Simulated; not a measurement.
**CdSe (F-43m): the PBE gap against the wavefunction cutoff**

How far can the wavefunction cutoff be lowered for the gap of CdSe (F-43m)?

Calculated with an electronic-structure code; DFT, PBE, plane waves, PAW; PAW set soft_1.

**1. The starting structure**

The structure is cubic, space group F-43m (No. 216). The conventional cell has a = 6.050 Å, b = 6.050 Å, c = 6.050 Å, α = 90.00°, β = 90.00°, γ = 90.00°. Cd has 4 Se at 2.62 Å nearest. Nearest to Se lie 4 Cd at 2.62 Å. Farther neighbours and most contacts between anions are not listed.

Coordinates:

```cif
data_structure
_symmetry_space_group_name_H-M 'P 1'
_symmetry_Int_Tables_number 1
_cell_length_a 4.2780
_cell_length_b 4.2780
_cell_length_c 4.2780
_cell_angle_alpha 60.000
_cell_angle_beta 60.000
_cell_angle_gamma 60.000
_cell_volume 55.36
loop_
_atom_site_label
_atom_site_type_symbol
_atom_site_fract_x
_atom_site_fract_y
_atom_site_fract_z
_atom_site_occupancy
Cd1 Cd 0.00000 0.00000 0.00000 1
Se2 Se 0.75000 0.75000 0.75000 1
```

Geometry: measured lattice cell, ions relaxed with PBE; the structure entry is the Materials Project's. The runs that relaxed it are not among those shown.

**2. Wavefunction cutoff: 190 eV**

File input.yaml:

```yaml
crystal:
  lattice:
    - [0.0, 3.025, 3.025]
    - [3.025, 0.0, 3.025]
    - [3.025, 3.025, 0.0]
  atoms:
    - { symbol: Cd, position: [0.0, 0.0, 0.0] }
    - { symbol: Se, position: [0.75, 0.75, 0.75] }
kpoints:
  mp_grid: { grid: [6, 6, 6] }
  band_path:
    path:
      - [0.0, 0.0, 0.0]
      - [-0.5, -0.5, 0.0]
      - [-0.375, -0.375, 0.25]
      - [-0.375, 0.0, 0.375]
      - [0.0, 0.0, 0.5]
      - [-0.5, -0.25, 0.25]
    npoints: 1
hamiltonian:
  xc: pbe
  pseudopotentials: { kind: paw, paw: { folder: soft_1 } }
scf:
  occupations: { method: fermi_dirac, width: 0.02 }
  n_extra_bands: 4
  max_iter: 80
output:
  eigenvalues: true
basis:
  ecutwfc: 190.0
```

On the command line:

```
$ dft run input.yaml --threads 3 --pin off --max-ram 92160MiB --backend cuda --events-out ev --progress --plain --runs-dir out --devices 1 --max-vram 13GiB
```

Numbers of over 12 decimals in the logs are rounded to 6 here.

Log:

```text
Warning: basis.ecutwfc = 190 eV is below the records' recommended 420 eV, and the density's cutoff is lower with it unless basis.ecutrho_ratio is high enough to keep the records' density cutoff: compare with a run at a higher cutoff
Warning: basis.ecutrho_ratio 4 (ecutrho = 760 eV, dense FFT grid 20×20×20): the grid does not resolve the core-correction charge of Se (measure 0.09 e/Å^2.5); warned from 0.08. The energy and each atom's force then go with where the atoms sit on the grid: [figures from the program's tests cut] If this deck is also warned that a cutoff or its ratio is below what is recommended, mend that before anything below. First try basis.xc_grid, which is 1 on this run (the dense grid itself), where it is not refused (2, then 3). Above 1 the core-correction charge is laid on the exchange–correlation grid, and this warning is never given, whether or not the level is enough: [rest of the remark cut]
scf.n_extra_bands = 4 over 18 filled bands (N_el = 36.0): the run solves 22 bands
GPUs: using 1 of 1 available (devices: 1).
Engine: dft, x86_64-unknown-linux-gnu
Pseudopotentials: kind: paw
Pseudopotential: Cd, paw, valence charge 20, recommended cutoff 420 eV (normal), soft_1/Cd.paw
Pseudopotential: Se, paw, valence charge 16, recommended cutoff 420 eV (normal), soft_1/Se.paw
Functional definition: PBE
  parameter kappa = 0.804
  parameter beta = 0.066725
  exchange = pbe_x(kappa = kappa, mu = beta*pi^2/3)
  correlation = pbe_c(beta = beta)
device memory: the entry about to start is reckoned to put 0.6 GiB on a device that reports 60.2 GiB free (of which the cap on the GPU budget leaves the run 13.0 GiB)
GPU FFT provider: cuFFT
GPU libraries: cuBLAS 13.8.2, cuFFT 12.4.0, cuSOLVER 12.3.4
Crystal: 2 atoms, lattice volume = 55.361 Å³
Basis set: ecut = 190 eV, 331 PW (Γ)
Bands: 22, of which v1, the nominal top of the filled ones, is band 18 counted from 1 (17 counted from 0)
Symmetry: 24 space group operations
Space group: F-43m (ITA 216), of the structure as read, at distance tolerance 3.8e-5 Å
k-points: 16 of 216 (time reversal used)
Non-local potential: Cd, projectors of the file, l = 0: 3, l = 1: 2, l = 2: 2, l = 3: 1
Non-local potential: Se, projectors of the file, l = 0: 2, l = 1: 2, l = 2: 3, l = 3: 1
PAW form: soft (Blöchl's): semilocal exchange-correlation on the pseudo side does not see the compensation charge
PAW one-centre angular grid: Cd, 590 points (default); XC on 64 Gauss nodes
PAW one-centre angular grid: Se, 590 points (default); XC on 64 Gauss nodes
Initial density: superposition of atomic densities (chi_scale 0.1, normalization cell, long waves kept (reshape's long-wave potential 0.00 eV rms))
Initial wavefunctions: pseudopotential atomic-orbital guess
GPU buffer pool allocated for 8000 grid points (all kernels)
GPU transforms: local potential and band sums: pruned to the plane-wave sphere, on 18×20×20
Functional: x = pbe(κ = 0.804, μ = 0.219515), c = pbe(β = 0.066725)
SCF iter   1: F=—  HF=-13710.056620 eV  |F-HF|=—  |Δ(HF+E_count)|=         —  Δρ=7.82e-2  dr2=1.56e0  ethr=3.10e-3  ⟨swp⟩=4.9  Hψ=1344  notcnv=0
preconditioner: auto → none  [insulator: Δε(μ)=0.256 eV  Ē_g=12.640 eV  σ=0.020 eV  W_gap=1.00  n_scr=14 (ndim 8)  ℏωp=21.2 eV  f_vac=0.151  D(μ)=0.00/eV (n_scr^D=0)  ε∞_Penn≈3.8]
SCF iter   2: F=—  HF=-13708.173849 eV  |F-HF|=—  |Δ(HF+E_count)|=    1.88e0  Δρ=2.59e-2  dr2=2.02e-1  ethr=3.10e-3  ⟨swp⟩=2.0  Hψ=828  notcnv=0
SCF iter   3: F=—  HF=-13708.058003 eV  |F-HF|=—  |Δ(HF+E_count)|=   1.16e-1  Δρ=6.76e-3  dr2=1.12e-2  ethr=5.62e-4  ⟨swp⟩=2.0  Hψ=637  notcnv=0
SCF iter   4: F=—  HF=-13708.056450 eV  |F-HF|=—  |Δ(HF+E_count)|=   1.55e-3  Δρ=1.76e-3  dr2=1.90e-3  ethr=3.10e-5  ⟨swp⟩=2.1  Hψ=641  notcnv=0
SCF iter   5: F=—  HF=-13708.055773 eV  |F-HF|=—  |Δ(HF+E_count)|=   6.77e-4  Δρ=6.76e-4  dr2=1.70e-4  ethr=5.27e-6  ⟨swp⟩=2.0  Hψ=672  notcnv=0
SCF iter   6: F=—  HF=-13708.055957 eV  |F-HF|=—  |Δ(HF+E_count)|=   1.84e-4  Δρ=1.11e-4  dr2=4.00e-6  ethr=4.71e-7  ⟨swp⟩=2.4  Hψ=449  notcnv=0
SCF iter   7: F=—  HF=-13708.056236 eV  |F-HF|=—  |Δ(HF+E_count)|=   2.79e-4  Δρ=1.08e-5  dr2=3.47e-8  ethr=2.78e-10  ⟨swp⟩=1.8  Hψ=882  notcnv=0
SCF iter   8: F=-13708.056236 eV  HF=-13708.056236 eV  |F-HF|=0.00e0  |Δ(HF+E_count)|=   2.01e-8  Δρ=5.03e-7  dr2=1.16e-10  ethr=9.64e-11  ⟨swp⟩=1.0  Hψ=918  notcnv=0
SCF 1 converged in 8 iterations: F = -13708.056236 eV  dr2 = 1.16e-10
[...]
device memory: the entry about to start is reckoned to put 0.7 GiB on a device that reports 59.7 GiB free (of which the cap on the GPU budget leaves the run 13.0 GiB)
NSCF: frozen V_eff on 6 k-points
SCF converged after 8 iterations
Free energy (F): -13708.056236 eV
Harris-Foulkes:  -13708.056236 eV  (|F-HF|=0.00e0)
Internal energy: -13708.056236 eV  (E = F + TS)
E sigma→0 (E₀):  -13708.056236 eV
Fermi energy:    7.670554 eV
--- Per-component energies (eV) ---
  E_band       = -969.713114
  E_kinetic    = 593.628234
  E_local      = -6560.869236  (includes V_loc(G=0)·N_el)
  E_nonlocal   = -209.575320
  E_hartree    = 3181.091040
  E_xc         = -249.349766
  E_vxc        = -296.375373  (∫ρ·V_xc dr)
  E_paw        = -6272.786602  (= ΣΔE_a)
  E_vpaw       = -858.577802  (= ΣTr[D̂ρ^β])
  E_aug_tail   = -0.125600  (compensation charges beyond the density's cutoff)
  E_ewald      = -4190.068988
  E_smearing   = -0.000000  (= −TS)
  E_closure    = 0.000000  (closes the sum)
  Σ components = -13708.056236   (vs F -13708.056236, Δ=0.00e0)
--- Band table (eV; the first three rows and the last of 16) ---
  k-point 0: bands = [... 14 lower, -1.5051, 7.3354, 7.3354, 7.3354, 7.9837, 13.7196, 13.7196, 13.7196]
  k-point 1: bands = [... 14 lower, -1.4103, 5.6495, 7.1512, 7.1512, 9.3384, 13.3822, 14.0349, 14.0349]
  k-point 2: bands = [... 14 lower, -1.3366, 3.8461, 6.7967, 6.7967, 9.8717, 14.0607, 14.2484, 14.2484]
  k-point 15: bands = [... 14 lower, -0.8180, 3.3858, 5.2753, 5.3205, 11.8936, 12.0975, 15.2237, 15.6257]
```

Run time: 8.9 s. Hardware: 1 × NVIDIA H100 80GB HBM3 (shared by 6 runs) with 3 threads of AMD EPYC 7R13 (Zen 3), shared host; peak memory 0.92 GiB.

Numbers from this step:

```yaml
gap: 0.6484 eV
valence_top_at: Γ
conduction_bottom_at: Γ
least_direct_gap: 0.6484 eV
```

The gap is direct, at Γ.

**3. Wavefunction cutoff: 290 eV**

input.yaml, as its differences from that of step 2:

```diff
@@ -23,3 +23,3 @@
 scf:
-  occupations: { method: fermi_dirac, width: 0.02 }
+  occupations: { method: fixed }
   n_extra_bands: 4
@@ -28,3 +28,7 @@
   eigenvalues: true
+  write_density: true
+  write_potential: true
+  elf: true
+  volumetric_format: npy
 basis:
-  ecutwfc: 190.0
+  ecutwfc: 290.0
```

Log:

```text
[...]
GPUs: using 1 of 1 available (devices: 1).
[...]
GPU FFT provider: cuFFT
GPU libraries: cuBLAS 13.8.2, cuFFT 12.4.0, cuSOLVER 12.3.4
Crystal: 2 atoms, lattice volume = 55.361 Å³
Basis set: ecut = 290 eV, 609 PW (Γ)
Bands: 22, of which v1, the nominal top of the filled ones, is band 18 counted from 1 (17 counted from 0)
Symmetry: 24 space group operations
[...]
Fermi energy:    7.521189 eV
[...]
--- Band table (eV; the first three rows and the last of 16) ---
  k-point 0: bands = [... 14 lower, -0.1018, 7.5212, 7.5212, 7.5212, 8.1642, 13.4996, 13.4996, 13.4996]
  k-point 1: bands = [... 14 lower, -0.1042, 5.8027, 7.3060, 7.3060, 9.4729, 13.2594, 13.8270, 13.8270]
  k-point 2: bands = [... 14 lower, -0.0909, 3.9475, 6.9254, 6.9254, 9.9664, 14.0737, 14.0737, 14.1284]
  k-point 15: bands = [... 14 lower, 0.3728, 3.4459, 5.3313, 5.3374, 11.8903, 12.2177, 15.1537, 15.6068]
[key lines of the parts left out:]
SCF converged after 7 iterations
Free energy (F): -13724.657110 eV
```

The job ended after 7.4 s (1 × NVIDIA H100 80GB HBM3 (shared by 6 runs) with 3 threads; peak memory 0.88 GiB).

Numbers from this step:

| Property | Result |
| --- | --- |
| gap | 0.6430 eV |
| valence top at | Γ |
| conduction bottom at | Γ |
| least direct gap | 0.6430 eV |

The gap is 0.643 eV, −0.005 eV from the run before at this level.

**4. Wavefunction cutoff: 420 eV (the default)**

input.yaml, the sections that differ from step 3:

```yaml
kpoints:
  mp_grid: { grid: [6, 6, 6] }
  band_path:
    path:
      - [[0.0, 0.0, 0.0], [-0.5, -0.5, 0.0], [-0.375, -0.375, 0.25]]
      - [[-0.375, 0.0, 0.375], [0.0, 0.0, 0.0], [0.0, 0.0, 0.5], [-0.5, -0.25, 0.25], [-0.5, -0.5, 0.0]]
    npoints: 10
scf:
  occupations: { method: fermi_dirac, width: 0.02 }
  n_extra_bands: 4
# crystal, hamiltonian, output: as in step 3
# basis: removed
```

Log:

```text
[...]
GPUs: using 1 of 1 available (devices: 1).
[...]
GPU FFT provider: cuFFT
GPU libraries: cuBLAS 13.8.2, cuFFT 12.4.0, cuSOLVER 12.3.4
Crystal: 2 atoms, lattice volume = 55.361 Å³
Basis set: ecut = 420 eV, 1067 PW (Γ)
Bands: 22, of which v1, the nominal top of the filled ones, is band 18 counted from 1 (17 counted from 0)
Symmetry: 24 space group operations
[...]
Fermi energy:    7.860055 eV
[...]
--- Band table (eV; the first three rows and the last of 16) ---
  k-point 0: bands = [... 14 lower, -0.0639, 7.5296, 7.5296, 7.5296, 8.1686, 13.4729, 13.4729, 13.4729]
  k-point 1: bands = [... 14 lower, -0.0649, 5.8088, 7.3132, 7.3132, 9.4756, 13.2432, 13.8026, 13.8026]
  k-point 2: bands = [... 14 lower, -0.0537, 3.9514, 6.9313, 6.9313, 9.9649, 14.0512, 14.0512, 14.1269]
  k-point 15: bands = [... 14 lower, 0.4122, 3.4469, 5.3357, 5.3396, 11.8897, 12.2132, 15.1470, 15.5984]
[key lines of the parts left out:]
SCF converged after 7 iterations
Free energy (F): -13724.828552 eV
```

Wall time 8.2 s (1 × NVIDIA H100 80GB HBM3 (shared by 6 runs) with 3 threads); peak memory 0.91 GiB; 3 s of CPU time.

This step gave:

```
gap                  : 0.6390 eV
valence top at       : Γ
conduction bottom at : Γ
least direct gap     : 0.6390 eV
```

The gap is 0.639 eV, −0.004 eV from the run before at this level.

**5. Wavefunction cutoff: 630 eV**

input.yaml, the sections that differ from step 4:

```yaml
kpoints:
  mp_grid: { grid: [6, 6, 6] }
  band_path:
    path:
      - [0.0, 0.0, 0.0]
      - [-0.5, -0.5, 0.0]
      - [-0.375, -0.375, 0.25]
      - [-0.375, 0.0, 0.375]
      - [0.0, 0.0, 0.5]
      - [-0.5, -0.25, 0.25]
    npoints: 1
scf:
  occupations: { method: fixed }
  n_extra_bands: 4
  max_iter: 80
basis:
  ecutwfc: 630.0
# crystal, hamiltonian, output: as in step 4
```

Log:

```text
[...]
GPUs: using 1 of 1 available (devices: 1).
[...]
GPU FFT provider: cuFFT
GPU libraries: cuBLAS 13.8.2, cuFFT 12.4.0, cuSOLVER 12.3.4
Crystal: 2 atoms, lattice volume = 55.361 Å³
Basis set: ecut = 630 eV, 1989 PW (Γ)
Bands: 22, of which v1, the nominal top of the filled ones, is band 18 counted from 1 (17 counted from 0)
Symmetry: 24 space group operations
[...]
Fermi energy:    7.529043 eV
[...]
--- Band table (eV; the first three rows and the last of 16) ---
  k-point 0: bands = [... 14 lower, -0.0656, 7.5290, 7.5290, 7.5290, 8.1685, 13.4726, 13.4726, 13.4726]
  k-point 1: bands = [... 14 lower, -0.0666, 5.8085, 7.3128, 7.3128, 9.4754, 13.2429, 13.8023, 13.8023]
  k-point 2: bands = [... 14 lower, -0.0552, 3.9512, 6.9309, 6.9309, 9.9647, 14.0508, 14.0508, 14.1266]
  k-point 15: bands = [... 14 lower, 0.4105, 3.4469, 5.3354, 5.3394, 11.8892, 12.2130, 15.1467, 15.5979]
[key lines of the parts left out:]
SCF converged after 7 iterations
Free energy (F): -13724.830482 eV
```

It took 7.2 s on 1 × NVIDIA H100 80GB HBM3 (shared by 6 runs) with 3 threads; peak memory 0.9 GiB; 3.5 s of CPU time.

This step gave:

| Quantity | Value |
| --- | --- |
| gap | 0.6395 eV |
| valence top at | Γ |
| conduction bottom at | Γ |
| least direct gap | 0.6395 eV |

The gap is 0.639 eV, as in the run before at this level.

**6. The series**

Differences are against the last row; a negative gap means that bands overlap, and a run with a band path holds that path's time. Times are wall times on 1 × NVIDIA H100 80GB HBM3 (shared by 6 runs) with 3 threads of AMD EPYC 7R13 (Zen 3), shared host, good to a factor of about two.

| wavefunction cutoff | gap (eV) | direct gap (eV) | gap error (eV) | energy error (meV/atom) | irreducible k | time |
| --- | --- | --- | --- | --- | --- | --- |
| 190 eV | 0.648 | 0.648 | +0.009 | +8387.1 | 16 | 8.9 s |
| 290 eV | 0.643 | 0.643 | +0.004 | +86.7 | 16 | 7.4 s |
| 420 eV | 0.639 | 0.639 | −0.0004 | +1.0 | 16 | 8.2 s |
| 630 eV | 0.639 | 0.639 | +0.000 | +0.0 | 16 | 7.2 s |

**7. Summary of results**

| Item | Value |
| --- | --- |
| 190 eV | 0.648 eV |
| 290 eV | 0.643 eV |
| 420 eV | 0.639 eV |
| 630 eV | 0.639 eV |

The gap holds to 0.02 eV from 190 eV on, the cheapest setting tried. At 190 eV the gap is off by +0.009 eV and the energy by +8387 meV/atom.

[Paths, hosts, dates, memory and timing lines, banners, echoed tables and standing remarks are left out of the program output.]

[Logs are printed without paths, hosts, clocks, repeated set-up lines and the standing remarks that a program may print on its own settings, such as how far it seeks lower states.]

[Runs of the session that timed out or met a known fault of the program may be left out.]

[Cells called generated may have been cut or substituted from an entry of the Crystallography Open Database or the Materials Project.]

[Hosts, paths, dates, database ids (printed as entryN), source tags and the programs' standing remarks are cut or masked in the printed files.]
